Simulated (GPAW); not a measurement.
# A GW chain in GPAW: BaO2 (Cmmm)

Wanted: ground state, empty states, screening and self-energy for BaO2 (Cmmm).

Main program and level: GPAW 26.7.0; LDA and many-body steps on it, plane waves.

### Step 1. The structure

The structure is orthorhombic, space group Cmmm (No. 65). Conventional cell: a = 3.875 Å, b = 7.921 Å, c = 3.664 Å, α = 90.00°, β = 90.00°, γ = 90.00°. Ba has 8 O at 2.77 Å nearest. O has 1 O at 1.52 Å and 4 Ba at 2.77 Å nearest. Farther neighbours and most contacts between anions are not listed.

The cell and positions are those that the Materials Project relaxed with its own functionals (PBE, PBE+U or r2SCAN), kept fixed. Spin-orbit coupling is left out unless a step names it.

### Step 2. Ground state

This step: GPAW 26.7.0; DFT, LDA, plane waves, PAW.

The ground-state density comes first.

File run.py:

```python
import json
import numpy as np
from gpaw.mpi import world
from ase import Atoms
from gpaw import GPAW, PW, FermiDirac

atoms = Atoms(['Ba', 'O', 'O'],
    cell=[[1.9377000000, -3.9604690000, 0.0000000000],
      [1.9377000000, 3.9604690000, 0.0000000000],
      [0.0000000000, 0.0000000000, 3.6637400000]],
    scaled_positions=[[0.0000000000, 0.0000000000, 0.0000000000],
      [0.4038530000, 0.5961470000, 0.5000000000],
      [0.5961470000, 0.4038530000, 0.5000000000]],
    pbc=(True, True, True))
calc = GPAW(mode=PW(600),
    xc='LDA',
    kpts={'size': (8, 8, 6), 'gamma': True},
    occupations=FermiDirac(0.001),
    nbands=-7,
    convergence={'density': 1e-6, 'bands': -3},
    maxiter=100,
    txt='gs.txt')
atoms.calc = calc
res = {'energy': atoms.get_potential_energy()}
kpts = calc.get_ibz_k_points()
res['kpts'] = kpts
res['eigenvalues'] = [calc.get_eigenvalues(kpt=k) for k in range(len(kpts))]
res['n_electrons'] = calc.get_number_of_electrons()
calc.write('gs.gpw')

if world.rank == 0:
    with open('result.json', 'w') as f:
        json.dump(res, f, default=lambda x: x.tolist())
```

Run with:

```sh
$ mpirun -n 4 gpaw python run.py
```

Numbers of over 12 decimals in the logs are rounded to 6 here.

What it wrote:

```text
__  _  _
 | _ |_)|_||  |
 |__||  | ||/\| - 26.7.0

Input parameters:
  mode=PW(ecut=600.0),
  convergence={'density': 1e-06, 'bands': -3},
  kpts=MonkhorstPack(size=(8, 8, 6), gamma=True),
  maxiter=100,
  nbands=-7,
  occupations=Occupations(name='fermi-dirac', width=0.001, fixmagmom=False),
  xc=XC(name='LDA')
  [... matrices ...]
Diagonalizing LCAO Hamiltonian
Converting LCAO to pw mode

             O
            O

        Ba

Atoms  # Å, Bohr magnetons
|   | symbol |        x |         y |        z |    initial magnetic moments |
| 0 |     Ba | 0.000000 |  0.000000 | 0.000000 | ( 0.0000,  0.0000,  0.0000) |
| 1 |      O | 1.937700 |  0.761574 | 1.831870 | ( 0.0000,  0.0000,  0.0000) |
| 2 |      O | 1.937700 | -0.761574 | 1.831870 | ( 0.0000,  0.0000,  0.0000) |

Unit cell  # Å
| periodic |        x |         y |        z |  lengths |     angles |
|      yes | 1.937700 | -3.960469 | 0.000000 | 4.409081 |  90.000000 |
|      yes | 1.937700 |  3.960469 | 0.000000 | 4.409081 |  90.000000 |
|      yes | 0.000000 |  0.000000 | 3.663740 | 3.663740 | 127.858670 |

Number of symmetries: 8
Symmetry operations  # r_c * U_cc + t_c -> r_c
|   | kind |            matrix            |
| 0 |  E   |  1, 0, 0,  0, 1, 0,  0, 0, 1 |
| 1 |  σ   |  1, 0, 0,  0, 1, 0,  0, 0,-1 |
| 2 |  σ   |  0, 1, 0,  1, 0, 0,  0, 0, 1 |
| 3 |  C2  |  0, 1, 0,  1, 0, 0,  0, 0,-1 |
| 4 |  σ   |  0,-1, 0, -1, 0, 0,  0, 0, 1 |
| 5 |  C2  |  0,-1, 0, -1, 0, 0,  0, 0,-1 |
| 6 |  C2  | -1, 0, 0,  0,-1, 0,  0, 0, 1 |
| 7 |  i   | -1, 0, 0,  0,-1, 0,  0, 0,-1 |

BZ-sampling:
  Number of BZ points: 384
  Number of IBZ points: 84

  Monkhorst-Pack size: [8, 8, 6]
  Monkhorst-Pack shift: [0.0625, 0.0625, 0.083333]

K-points  # in reciprocal-cell coordinates
|     |                                coordinates |     weight |
|   0 | (  0.00000000,   0.00000000,   0.00000000) | 0.00260417 |
|   1 | (  0.00000000,   0.00000000,   0.16666667) | 0.00520833 |
|   2 | (  0.00000000,   0.00000000,   0.33333333) | 0.00520833 |
|   3 | (  0.00000000,   0.00000000,   0.50000000) | 0.00260417 |
|   4 | (  0.12500000,  -0.12500000,   0.00000000) | 0.00520833 |
|   5 | (  0.12500000,  -0.12500000,   0.16666667) | 0.01041667 |
|   6 | (  0.12500000,  -0.12500000,   0.33333333) | 0.01041667 |
|   7 | (  0.12500000,  -0.12500000,   0.50000000) | 0.00520833 |
|   8 | (  0.12500000,   0.00000000,   0.00000000) | 0.01041667 |
|   9 | (  0.12500000,   0.00000000,   0.16666667) | 0.02083333 |
| ... |                                            |            |
|  83 | (  0.50000000,   0.50000000,   0.50000000) | 0.00260417 |

Plane wave coefficients: 1896
Cutoff: 600.0 eV

Spin-components: 1 (collinear spins)
Bands:           18
Projectors:      16
Spin-degeneracy: 2
Datatype:        complex128

  Storage: CPU
  Wave functions: 45_747_072 bytes (11_436_768 per core)
  Projectors: 58_454_592 bytes (14_613_648 per core)
  [... matrices ...]
Parallelization:
  kpt:    4
  domain: 1
  band:   1

Density:
  Valence electrons: 22.0
  Components: 1
  Grid points: [25 25 21]
  Charge: 0.0  # |e|

Potential:
  Grid points: [25 25 21]

species:
  Ba:
    name:    Barium
    Z:       56.0
    valence: 10
    core:    46
    charge:  0.0  # [|e|]
    compensation charges:
      type: gauss
      rc: 0.37  # [Å]
      lmax: 2
    cutoffs:
      filter: 2.06  # [Å]
      core: 2.33  # [Å]
    projectors
    | kind |    occ | energy [eV] | rcut [Å] |
    |   5s |  2.000 |     -33.774 |    1.164 |
    |   6s |  2.000 |      -3.346 |    1.164 |
    |   5p |  6.000 |     -18.813 |    1.164 |
    |    p |        |       0.000 |    1.164 |
    |    d |        |       0.000 |    1.164 |
    |    d |        |      27.211 |    1.164 |

    Using partial waves for Ba as LCAO basis

  O:
    name:    Oxygen
    Z:       8.0
    valence: 6
    core:    2
    charge:  0.0  # [|e|]
    compensation charges:
      type: gauss
      rc: 0.21  # [Å]
      lmax: 2
    cutoffs:
      filter: 1.17  # [Å]
      core: 0.83  # [Å]
    projectors
    | kind |    occ | energy [eV] | rcut [Å] |
    |   2s |  2.000 |     -23.752 |    0.688 |
    |   2p |  4.000 |      -9.195 |    0.598 |
    |    s |        |       3.459 |    0.688 |
    |    p |        |      18.016 |    0.598 |
    |    d |        |       0.000 |    0.619 |

    Using partial waves for O as LCAO basis

Reference energy: -225163.589689  # eV

eigensolver:
  PPCG
  Converge bands: -3
  niter=2

density mixing:
  MSR1-Mixer
  Pratt-step length: 0.05
  Maximum mixing coefficient: 0.75
  Old densities: 10
  SVD Regularization: 0.005
  Good broyden scale: 1.0
  Trust region scale: 1.0
  Backstep threshold: 4.0
  History deletion threshold: 6.0
  Fourier metric: weight=20.0, sigma=0.015

occupation numbers:
  Fermi-Dirac:
    width: 0.0010  # eV

poisson solver:
  ecut: 4800.0  # eV

xc functional:
  name: None

Initialization done in: 1.148 s

convergence criteria:
- Maximum integral of absolute [dens]ity change: 1e-06 electrons / valence electron
- Maximum [total energy] change in last 3 cyles: 0.0005 eV / valence electron
- Maximum integral of absolute [eigenst]ate change: 4e-08 eV^2 / valence electron
maximum number of iterations: 100

SCF iterations
|iter     |     time |      energy | eigst |  dens |
|iter:   1|  |  -20.482723 | +2.00 |       |
|iter:   2|  |  -20.240825 | +0.18 | -0.98 |
|iter:   3|  |  -19.277792 | -0.88 | -1.02 |
|iter:   4|  |  -19.229977 | -2.15 | -1.54 |
|iter:   5|  |  -19.223634 | -2.36 | -1.99 |
|iter:   6|  |  -19.223529c| -4.25 | -2.73 |
|iter:   7|  |  -19.223531c| -4.58 | -3.26 |
|iter:   8|  |  -19.223530c| -5.91 | -3.95 |
|iter:   9|  |  -19.223530c| -6.41 | -4.61 |
|iter:  10|  |  -19.223530c| -6.87 | -5.52 |
|iter:  11|  |  -19.223530c| -3.93 | -6.29c|
|iter:  12|  |  -19.223530c| -4.26 | -6.75c|
|iter:  13|  |  -19.223530c| -4.93 | -7.56c|
|iter:  14|  |  -19.223530c| -5.17 | -7.90c|
|iter:  15|  |  -19.223530c| -5.69 | -8.50c|
|iter:  16|  |  -19.223530c| -6.01 | -8.86c|
|iter:  17|  |  -19.223530c| -6.71 | -9.43c|
|iter:  18|  |  -19.223530c| -7.46c| -9.81c|

Converged in 18 steps
SCF loop duration: 16.524 s (0.918 s/step)
Energy contributions relative to reference atoms: (reference = -225163.589689)
  [... matrices ...]
Energy contributions:
  Kinetic:          11.528807
  Coulomb:         -10.500846
  Zero:              0.272700
  External:          0.000000
  Xc:              -20.524192
  Entropy:          -0.000000
  Spinorbit:         0.000000
  ----------------------------
  Free energy:     -19.223530
  Extrapolated:    -19.223530

dipole moment: (-23.369974, 0.000000, -22.093593)  # |e|*Ang

Fermi level: 5.991
Eigenvalues  # (at kpt = [0.000, 0.000, 0.000])
| band index |      eig [eV] | occ [0-2] |
|          0 |       -20.932 |     2.000 |
|        ... |               |           |
|          3 |        -5.789 |     2.000 |
|          4 |        -5.613 |     2.000 |
|          5 |        -5.570 |     2.000 |
|          6 |        -0.126 |     2.000 |
|          7 |         2.365 |     2.000 |
|          8 |         2.580 |     2.000 |
|          9 |         4.626 |     2.000 |
|         10 |         5.408 |     2.000 |
|         11 |         7.746 |     0.000 |
|         12 |         9.043 |     0.000 |
|         13 |        10.175 |     0.000 |
|         14 |        11.004 |     0.000 |
|         15 |        12.465 |     0.000 |
|         16 |        13.309 |     0.000 |
|         17 |        13.900 |     0.000 |

Gap: 2.181 eV
Transition (v -> c):
  (s=0, k=83, n=10, [0.50, 0.50, 0.50]) -> (s=0, k=0, n=11, [0.00, 0.00, 0.00])
Direct/indirect transitions are different
Direct gap: 2.338 eV
Transition at: (s=0, k=0, n=10, [0.00, 0.00, 0.00])
# Writing to gs.gpw (mode='')
  [... matrices ...]
```

Elapsed: 20 s, on 4 MPI ranks of Arm Neoverse V1, shared host; peak memory 0.69 GiB; 78 s of CPU time.

Numbers from this step:

```yaml
total_energy: -19.22 eV
gap: 2.181 eV
k_of_the_valence_top: 0.5, 0.5, 0.5
k_of_the_conduction_bottom: 0, 0, 0
least_direct_gap: 2.338 eV
```

The gap is indirect, with the least direct gap 0.16 eV higher.

### Step 3. Empty states on the mesh, 4×4×4 mesh, 101 bands

The sums over transitions need many empty states on a uniform mesh; this step solves for them.

File run.py:

```python
import json
import numpy as np
from gpaw.mpi import world
from gpaw import GPAW

calc = GPAW('gs.gpw').fixed_density(kpts={'size': (4, 4, 4), 'gamma': True},
    nbands=117,
    convergence={'bands': 101},
    txt='nscf.txt')
calc.write('full.gpw', mode='all')
res = {}
kpts = calc.get_ibz_k_points()
res['kpts'] = kpts
res['eigenvalues'] = [calc.get_eigenvalues(kpt=k) for k in range(len(kpts))]
res['n_electrons'] = calc.get_number_of_electrons()

if world.rank == 0:
    with open('result.json', 'w') as f:
        json.dump(res, f, default=lambda x: x.tolist())
```

Run with:

```sh
$ mpirun -n 4 gpaw python run.py
```

What it wrote:

```text
Diagonalizing LCAO Hamiltonian
Converting LCAO to pw mode
convergence criteria:
- Maximum integral of absolute [eigenst]ate change: 4e-08 eV^2 / valence electron
maximum number of iterations: 100

SCF iterations
|iter     |     time |      energy | eigst |  dens |
|iter:   1|  |             | +4.27 |       |
|iter:   2|  |             | +3.10 |       |
|iter:   3|  |             | +1.98 |       |
[...]
|iter:  13|  |             | -6.73 |       |
|iter:  14|  |             | -7.36 |       |
|iter:  15|  |             | -7.72c|       |
SCF steps: 15
  __  _  _
 | _ |_)|_||  |
 |__||  | ||/\| - 26.7.0

Input parameters:
  mode=PW(ecut=600.0),
  convergence={'bands': 101},
  gpts=array([25, 25, 21]),
  kpts=MonkhorstPack(size=(4, 4, 4), gamma=True),
  maxiter=100,
  nbands=117,
  occupations=Occupations(name='fermi-dirac', width=0.001, fixmagmom=False),
  parallel={},
  xc=XC(name='LDA')
# Writing to full.gpw (mode='all')
  [... matrices ...]

timing:  # [seconds]
  Total: 0.054  # ━━━━━━━━━━━━━━━━━━━━━━━━━━━━━━━━━━━━━━━━━━━━━━━━━━━━━━━━━━━
```

Wall time 40 s (4 MPI ranks); peak memory 0.79 GiB.

This step gave:

* gap: 2.181 eV
* k of the valence top: 0.5, 0.5, 0.5
* k of the conduction bottom: 0, 0, 0
* least direct gap: 2.338 eV
* k points computed: 21
* lowest point of the top converged band, above the valence top: 70.2016 eV

On this mesh the gap is 2.181 eV.

### Step 4. Screening and self-energy, 4×4×4 mesh, 91 bands, screening to 80 eV

Now the one-shot GW correction: screening in the RPA, then the self-energy of the levels asked for.

This step: G0W0 on LDA, plane waves, PAW.

File run.py:

```python
import json
import numpy as np
from gpaw.mpi import world
from gpaw.response.g0w0 import G0W0

gw = G0W0('full.gpw',
    filename='gw',
    kpts=[0, 20],
    bands=(9, 13),
    ecut=80,
    nbands=91,
    integrate_gamma='WS',
    ppa=True)
gw.calculate()
res = {mode: {k: v for k, v in r.items() if k != 'sigma_eskwn'}
       for mode, r in gw.all_results.items()}

if world.rank == 0:
    with open('result.json', 'w') as f:
        json.dump(res, f, default=lambda x: x.tolist())
```

Run with:

```sh
$ mpirun -n 4 gpaw python run.py
```

What it wrote:

```text
Using integrator: PointIntegrator
FrequencyGridDescriptor(from 0.000+0.000j to 0.000+27.211j eV, 2 points)
Nonperiodic BCs:  [False False False]
Using integrator: PointIntegrator
FrequencyGridDescriptor(from 0.000+0.000j to 0.000+27.211j eV, 2 points)
Nonperiodic BCs:  [False False False]
  ___  _ _ _
 |   || | | |
 | | || | | |
 |__ ||_____|
 |___|

BZ k-points: Symmetries present (total): 8

  [... matrices ...]
64 k-points: 4 x 4 x 4 Monkhorst-Pack grid + [1/8,1/8,1/8]
21 k-points in the irreducible part of the Brillouin zone
       k-points in crystal coordinates                weights
   0:     0.00000000    0.00000000    0.00000000          1/64
   1:     0.00000000    0.00000000    0.25000000          2/64
   2:     0.00000000    0.00000000    0.50000000          1/64
   3:     0.25000000   -0.25000000    0.00000000          2/64
   4:     0.25000000   -0.25000000    0.25000000          4/64
   5:     0.25000000   -0.25000000    0.50000000          2/64
   6:     0.25000000    0.00000000    0.00000000          4/64
   7:     0.25000000    0.00000000    0.25000000          8/64
   8:     0.25000000    0.00000000    0.50000000          4/64
   9:     0.25000000    0.25000000    0.00000000          2/64
          ...
  20:     0.50000000    0.50000000    0.50000000          1/64

Distributing spins, k-points and bands (1 x 2 x 4) over 4 processes
Number of blocks: 1

Quasi particle states:
k-points (IBZ indices): [0, 20]
Band range: (9, 13)
  [... matrices ...]
Computational parameters:
Plane wave cut-off: 80 eV
Number of bands: 91
Coulomb cutoff: None
Broadening: 0.1 eV

fxc modes: GW
Kernel: RPA
Using Godby-Needs plasmon-pole approximation:
  Fitting energy: i*E0, E0 = 1.000 Hartree
Summing all q:

Calculating screened Coulomb potential
No Coulomb truncation
FrequencyGridDescriptor(from 0.000+0.000j to 0.000+27.211j eV, 2 points)
Removing empty qpoint cache files...

Calculating chi0 body with:
    Ground state adapter containing:
    Number of spins: 1
    Number of kpoints: 64
    Number of irreducible kpoints: 21
    Number of completely occupied states: 11
    Number of partially occupied states: 11
    Occupied states memory: 2.202988 M / cpu

    Linear response parametrization:
    q_c: [0.0, 0.0, 0.0]
    Number of frequency points: 2
    Planewave cutoff: 80.0
    Number of bands: 91
    Number of planewaves: 87
    Broadening (eta): 1e-06
    comm.size: 4
    kncomm.size: 4
    blockcomm.size: 1

    Memory estimate of potentially large arrays:
        chi0_wGG: 0.230988 M / cpu
Integrating chi0 body.

Symmetries of q_c:
    Direct symmetries (Uq -> q): 8
    Indirect symmetries (TUq -> q): 0
In total 8 allowed symmetries.

  [... matrices ...]
21 groups of equivalent kpoints. 67.1875% reduction.

Integral kind: response function
Integrating chi0 head and wings.

Symmetries of q_c:
    Direct symmetries (Uq -> q): 8
    Indirect symmetries (TUq -> q): 0
In total 8 allowed symmetries.

  [... matrices ...]
21 groups of equivalent kpoints. 67.1875% reduction.

Integral kind: response function wings

Calculating chi0 body with:
    Ground state adapter containing:
    Number of spins: 1
    Number of kpoints: 64
    Number of irreducible kpoints: 21
    Number of completely occupied states: 11
    Number of partially occupied states: 11
    Occupied states memory: 2.202988 M / cpu

[... the further q-points ...]

Results:
f:      Occupation numbers
eps:     KS-eigenvalues [eV]
vxc:     KS vxc [eV]
exx:     Exact exchange [eV]
sigma:   Self-energies [eV]
dsigma:  Self-energy derivatives
Z:       Renormalization factors
qp:      QP-energies [eV]

k-point 0 (0): (0.000, 0.000, 0.000)                GW
band       f     eps     vxc     exx   sigma  dsigma       Z      qp
                                                                   GW
   9   1.000   4.626 -18.912 -24.420   4.577  -0.296   0.772   3.907
  10   1.000   5.408 -20.695 -26.125   4.715  -0.297   0.771   4.856
  11   0.000   7.746 -10.736  -5.604  -3.638  -0.168   0.856   9.025
  12   0.000   9.043 -11.786  -6.547  -3.697  -0.183   0.846  10.346

k-point 1 (20): (0.500, 0.500, 0.500)                GW
band       f     eps     vxc     exx   sigma  dsigma       Z      qp
                                                                   GW
   9   1.000   4.989 -19.695 -25.019   4.479  -0.289   0.776   4.334
  10   1.000   5.565 -20.994 -26.430   4.764  -0.297   0.771   5.046
  11   0.000   8.053 -15.455  -9.805  -3.674  -0.221   0.819   9.671
  12   0.000  11.078 -17.673 -10.655  -4.308  -0.252   0.799  13.243
```

Wall time 56 s (4 MPI ranks); peak memory 1.2 GiB; 3.8 min of CPU time.

This step gave:

- G0W0 gap on the points computed: 3.979 eV
- least direct G0W0 gap on the computed points: 4.169 eV
- Z at the valence top: 0.7711
- Z at the conduction bottom: 0.8562
- starting gap on the mesh: 2.181 eV
- k of the valence top: 0.5, 0.5, 0.5
- k of the conduction bottom: 0, 0, 0

The gap on the mesh goes from 2.18 eV to 3.98 eV, a correction of +1.80 eV.

Limits: finite bands, cutoff and mesh; no spin-orbit coupling; coarse k mesh. v1 is the top filled band, c1 the lowest empty one. Levels before and after the correction, in eV, zero at the valence-band top of each column:

|  | conduction bottom | valence top |
| --- | --- | --- |
| Kohn-Sham | 2.18 | 0.00 |
| G0W0 | 3.98 | 0.00 |

|  | level | energy (eV) |
| --- | --- | --- |
| Kohn-Sham | Γ v2 | -0.939 |
| Kohn-Sham | Γ v1 | -0.157 |
| Kohn-Sham | Γ c1 | 2.181 |
| Kohn-Sham | Γ c2 | 3.479 |
| Kohn-Sham | (0.5 0.5 0.5) v2 | -0.575 |
| Kohn-Sham | (0.5 0.5 0.5) v1 | 0.000 |
| Kohn-Sham | (0.5 0.5 0.5) c1 | 2.489 |
| Kohn-Sham | (0.5 0.5 0.5) c2 | 5.513 |
| G0W0 | Γ v2 | -1.139 |
| G0W0 | Γ v1 | -0.190 |
| G0W0 | Γ c1 | 3.979 |
| G0W0 | Γ c2 | 5.300 |
| G0W0 | (0.5 0.5 0.5) v2 | -0.712 |
| G0W0 | (0.5 0.5 0.5) v1 | 0.000 |
| G0W0 | (0.5 0.5 0.5) c1 | 4.625 |
| G0W0 | (0.5 0.5 0.5) c2 | 8.197 |

### Step 5. Where the time went

Times are wall times on 4 MPI ranks of Arm Neoverse V1, shared host, good to a factor of about two.

| step | time | share | memory (GiB) |
| --- | --- | --- | --- |
| ground state | 20 s | 17 % | 0.69 |
| empty states on the mesh | 40 s | 35 % | 0.79 |
| screening and self-energy | 56 s | 49 % | 1.2 |

### Step 6. What came out

- LDA gap: 2.18 eV, indirect
- G0W0 gap on the mesh: 3.98 eV
- GW settings: 4×4×4 mesh, 91 bands, screening to 80 eV, Godby-Needs plasmon pole
- known limits: not at the basis limit; no spin-orbit coupling; coarse k mesh

What this shows: G0W0 moves the gap on the mesh from 2.18 eV to 3.98 eV (+1.80 eV), with Z of 0.77 and 0.86 at the edges. Only 2 of the mesh's irreducible points were corrected, so a valley elsewhere could overtake. Bands and cutoff are finite, so the gap is not at the basis limit. The miss can reach some tenths of an eV and take either sign; the mesh is an error of its own. These stock PAW sets were not made for GW. In the G0W0 run levels were corrected at 2 k points alone, so a gap called «on the mesh» is the least over those, and an edge elsewhere would be missed. The 4×4×4 mesh is coarse for this cell, which bears on the long-range parts of exchange and screening. The many-body steps are scalar-relativistic: spin-orbit coupling is not in them.

[Paths, hosts, dates, memory and timing lines, banners, echoed tables and standing remarks are left out of the program output.]

[Logs are printed without paths, hosts, clocks, repeated set-up lines and the standing remarks that a program may print on its own settings, such as how far it seeks lower states.]

[Runs of the session that timed out or met a known fault of the program may be left out.]

[Hosts, paths, dates, database ids (printed as entryN), source tags and the programs' standing remarks are cut or masked in the printed files.]
